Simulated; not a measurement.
# CaH2O2 (Portlandite): the dielectric response by several routes, part 2 of 2

Aim: the electronic dielectric constant of CaH2O2 (Portlandite) by perturbation theory, a sum over states and the RPA step of G0W0.

Linear response on PBEsol, plane waves, PAW. Known limits of the many-body steps: not at the basis limit.

So far. Step 2 (Response to a homogeneous field): One over ε∞ averages 0.37, above the quarter of exact exchange in PBE0, which should therefore fall short. Step 3 (Independent-particle spectrum): The sum gives ε∞ = 2.89 and 2.78 without local fields.

## Step 3: Independent-particle spectrum (continued)

Level of this step: independent-particle optics on PBEsol, plane waves, PAW.

The ε₂ has structure finer than the step of the table below, so its rows give means over 0.5 eV, whole bins alone (the curve runs from 0 to 25 eV). Peaks (eV: height): xx=yy 7.50: 3.50, 10.80: 4.07; zz 8.30: 2.79, 11.50: 5.10, 15.60: 2.40, 23.50: 1.31.

Independent particles, no local fields, Gaussian width 0.2 eV. Table of ε₂ by photon energy; means over each step:

| photon energy (eV) | xx=yy | zz |
| --- | --- | --- |
| 3.0 | 0 | 0 |
| 3.5 | 0.00108 | 0 |
| 4.0 | 0.187 | 6.4e-4 |
| 4.5 | 0.682 | 0.0127 |
| 5.0 | 0.898 | 0.0588 |
| 5.5 | 1.02 | 0.171 |
| 6.0 | 1.18 | 0.383 |
| 6.5 | 1.92 | 0.613 |
| 7.0 | 2.58 | 1.11 |
| 7.5 | 3.38 | 1.54 |
| 8.0 | 2.95 | 2.27 |
| 8.5 | 1.84 | 2.38 |
| 9.0 | 1.29 | 1.62 |
| 9.5 | 1.68 | 1.65 |
| 10.0 | 2.35 | 3.18 |
| 10.5 | 3.50 | 4.52 |
| 11.0 | 3.36 | 4.45 |
| 11.5 | 1.85 | 4.86 |
| 12.0 | 1.32 | 3.20 |
| 12.5 | 0.994 | 1.59 |
| 13.0 | 1.24 | 1.08 |
| 13.5 | 1.18 | 1.07 |
| 14.0 | 0.892 | 1.23 |
| 14.5 | 0.948 | 1.16 |
| 15.0 | 0.898 | 1.53 |
| 15.5 | 0.976 | 2.25 |
| 16.0 | 0.716 | 1.68 |
| 16.5 | 0.738 | 1.29 |
| 17.0 | 0.876 | 1.48 |
| 17.5 | 0.775 | 1.05 |
| 18.0 | 0.769 | 0.715 |
| 18.5 | 0.832 | 0.646 |
| 19.0 | 0.797 | 0.562 |
| 19.5 | 0.747 | 0.472 |
| 20.0 | 0.696 | 0.458 |
| 20.5 | 0.607 | 0.507 |
| 21.0 | 0.603 | 0.670 |
| 21.5 | 0.613 | 0.638 |
| 22.0 | 0.698 | 0.655 |
| 22.5 | 0.708 | 0.781 |
| 23.0 | 0.740 | 1.08 |
| 23.5 | 0.824 | 1.28 |
| 24.0 | 0.881 | 1.21 |
| 24.5 | 1.07 | 1.22 |

The loss function has structure finer than the step of the table below, so its rows give means over 1 eV, whole bins alone (the curve runs from 0 to 25 eV). Peaks (eV: height): xx=yy 8.4: 0.384, 12.2: 0.816, 13.7: 0.738, 15.8: 0.666, 17.2: 0.512; zz 12.9: 0.937, 17.9: 1.17, 24.4: 0.436.

Independent particles, no local fields, Gaussian width 0.2 eV. The loss function by photon energy; means over each step:

| photon energy (eV) | xx=yy | zz |
| --- | --- | --- |
| 3 | 0 | 0 |
| 4 | 0.0163 | 1.8e-4 |
| 5 | 0.0621 | 0.00552 |
| 6 | 0.0740 | 0.0253 |
| 7 | 0.127 | 0.0576 |
| 8 | 0.277 | 0.114 |
| 9 | 0.260 | 0.138 |
| 10 | 0.185 | 0.106 |
| 11 | 0.327 | 0.182 |
| 12 | 0.711 | 0.308 |
| 13 | 0.566 | 0.782 |
| 14 | 0.634 | 0.522 |
| 15 | 0.542 | 0.353 |
| 16 | 0.552 | 0.572 |
| 17 | 0.470 | 0.688 |
| 18 | 0.450 | 1.06 |
| 19 | 0.484 | 0.776 |
| 20 | 0.467 | 0.425 |
| 21 | 0.361 | 0.355 |
| 22 | 0.327 | 0.308 |
| 23 | 0.308 | 0.311 |
| 24 | 0.290 | 0.412 |

## Step 4: RPA screening from the G0W0 run

Now the one-shot GW correction: screening in the RPA, then the self-energy of the levels asked for.

This step: G0W0 on PBEsol, plane waves, PAW.

The input, input.yaml:

```yaml
crystal:
  lattice:
    - [3.589, 0.0, 0.0]
    - [-1.7945, 3.1081651742, 0.0]
    - [0.0, 0.0, 4.911]
  atoms:
    - { symbol: Ca, position: [0.0, 0.0, 0.0] }
    - { symbol: H, position: [0.3333333333, 0.6666666667, 0.5697504016] }
    - { symbol: H, position: [0.6666666667, 0.3333333333, 0.4302495984] }
    - { symbol: O, position: [0.3333333333, 0.6666666667, 0.7682643583] }
    - { symbol: O, position: [0.6666666667, 0.3333333333, 0.2317356417] }
kpoints:
  mp_grid: { grid: [6, 6, 4] }
hamiltonian:
  xc: pbesol
scf:
  occupations: { method: fixed }
gw:
  n_empty_bands: 351
  ecut_chi: 200.0
  qp_bands: [v2, c2]
  qp_kpoints: band_edges
  screening: { model: contour_deformation }
```

Launch:

```console
$ dft run input.yaml --threads 3 --pin off --max-ram 92160MiB --backend cuda --events-out ev --progress --plain --runs-dir out --devices 1 --max-vram 13GiB
```

Numbers of over 12 decimals in the logs are rounded to 6 here.

Output:

```text
GPUs: using 1 of 1 available (devices: 1).
[...]
GPU FFT provider: cuFFT
GPU libraries: cuBLAS 13.8.2, cuFFT 12.4.0, cuSOLVER 12.3.4
Crystal: 5 atoms, lattice volume = 54.783 Å³
Basis set: ecut = 420 eV, 1055 PW (Γ)
Bands: 17, of which v1, the nominal top of the filled ones, is band 12 counted from 1 (11 counted from 0)
Symmetry: 12 space group operations
[...]
k-points: 24 of 144
[...]
1    14     10.1415    -6.5831    -4.6697   -13.2978  0.8302    12.2402    12.1865  root
[...]
22    11      1.6215   -24.2683     4.2087   -18.2646  0.7637    -0.2304    -0.1736  root
    22    12      2.3638   -25.5060     4.2575   -19.4765  0.7659     0.5417     0.5917  root
    22    13     10.0368    -6.5703    -4.3984   -12.8303  0.8292    11.9430    11.8984  root
    22    14     10.1842    -7.9052    -4.3911   -14.1874  0.8236    12.1196    12.0753  root
[key lines of the parts left out:]
SCF converged after 7 iterations
Free energy (F): -2951.254972 eV
Fermi energy:    2.783506 eV
```

Run time: 59 s. Hardware: 1 × NVIDIA H100 80GB HBM3 (shared by 6 runs) with 3 threads of AMD EPYC 7R13 (Zen 3), shared host; peak memory 1.7 GiB; 94 s of CPU time.

This step gave:

| Item | Value |
| --- | --- |
| bands summed | 363 |
| RPA ε∞ on this mesh (eigenvalues) | 2.458, 2.661, 2.661 |
| plane waves in the screening matrix | 329 |
| G0W0 gap on the mesh | 6.698 eV |
| k of the valence top | 0, 0, 0 |
| k of the conduction bottom | 0, 0, 0 |
| starting gap on the mesh | 4.027 eV |
| least direct G0W0 gap on the computed points | 6.698 eV |

The gap on the mesh goes from 4.03 eV to 6.70 eV, a correction of +2.67 eV. Between the two edge states, bare exchange in place of the xc potential would open the gap by 10.32 eV, and correlation takes back 7.65 eV.

Mean over the mesh in bins of 0.25 1/Å. Static inverse dielectric function, diagonal against length of q+G:

| length of q+G (Å⁻¹) | static inverse dielectric function, diagonal |
| --- | --- |
| 0.33 | 0.400 |
| 0.50 | 0.424 |
| 0.74 | 0.462 |
| 1.01 | 0.511 |
| 1.28 | 0.564 |
| 1.51 | 0.611 |
| 1.76 | 0.659 |
| 2.01 | 0.705 |
| 2.25 | 0.745 |
| 2.50 | 0.782 |
| 2.76 | 0.815 |
| 3.01 | 0.840 |
| 3.26 | 0.862 |
| 3.50 | 0.879 |
| 3.75 | 0.894 |
| 4.00 | 0.907 |
| 4.25 | 0.918 |
| 4.49 | 0.928 |
| 4.75 | 0.937 |
| 5.01 | 0.945 |
| 5.25 | 0.952 |
| 5.50 | 0.958 |
| 5.75 | 0.964 |
| 6.00 | 0.969 |
| 6.25 | 0.973 |
| 6.50 | 0.978 |
| 6.75 | 0.981 |
| 7.00 | 0.984 |
| 7.19 | 0.986 |

## Step 5: The values together

Times are wall times on 1 × NVIDIA H100 80GB HBM3 (shared by 6 runs) with 3 threads of AMD EPYC 7R13 (Zen 3), shared host, good to a factor of about two.

| method | mesh | ε∞, low | middle | high | mean | time |
| --- | --- | --- | --- | --- | --- | --- |
| perturbation theory (local fields and xc kernel) | 6×6×4 (response on 144 points) | 2.58 | 2.80 | 2.80 | 2.73 | 19 s |
| sum over states (no local fields) | 12×12×6 | 2.78 | 2.89 | 2.89 | 2.85 | 53 s |
| RPA with local fields, on the GW mesh | 6×6×4 | 2.46 | 2.66 | 2.66 | 2.59 | 59 s |

## Step 6: Summary of results

| Property | Result |
| --- | --- |
| perturbation theory (local fields and xc kernel) | 2.58, 2.80, 2.80 |
| sum over states (no local fields) | 2.78, 2.89, 2.89 |
| RPA with local fields, on the GW mesh | 2.46, 2.66, 2.66 |

In words: Mean Born effective charge: Ca1 2.28, H2 0.36, O4 -1.50 e. The most distinct maxima of the ε₂ (xx=yy) lie at 7.5 and 10.8 eV, the highest at 10.8 eV. The most distinct maxima of the loss function (xx=yy) lie at 8.4, 12.2, 13.7, 15.8 and 17.2 eV, the highest at 12.2 eV. The sum without local fields gives 2.85 in the mean against 2.73 by perturbation theory; local fields lower ε∞ and the xc kernel gives part of it back, though the sum also carries the error of its own mesh. The RPA values on the 6×6×4 mesh average 0.95 times those of perturbation theory (means 2.59 and 2.73). Without the xc kernel RPA should lie a little lower, as the mean does. PBEsol usually puts the gap too low, which tends to raise ε∞. Ions are clamped, so the lattice part of the static constant is not in these numbers.

[Paths, hosts, dates, memory and timing lines, banners, echoed tables and standing remarks are left out of the program output.]

[Logs are printed without paths, hosts, clocks, repeated set-up lines and the standing remarks that a program may print on its own settings, such as how far it seeks lower states.]

[Runs of the session that timed out or met a known fault of the program may be left out.]

[Cells called generated may have been cut or substituted from an entry of the Crystallography Open Database or the Materials Project.]

[Hosts, paths, dates, database ids (printed as entryN), source tags and the programs' standing remarks are cut or masked in the printed files.]
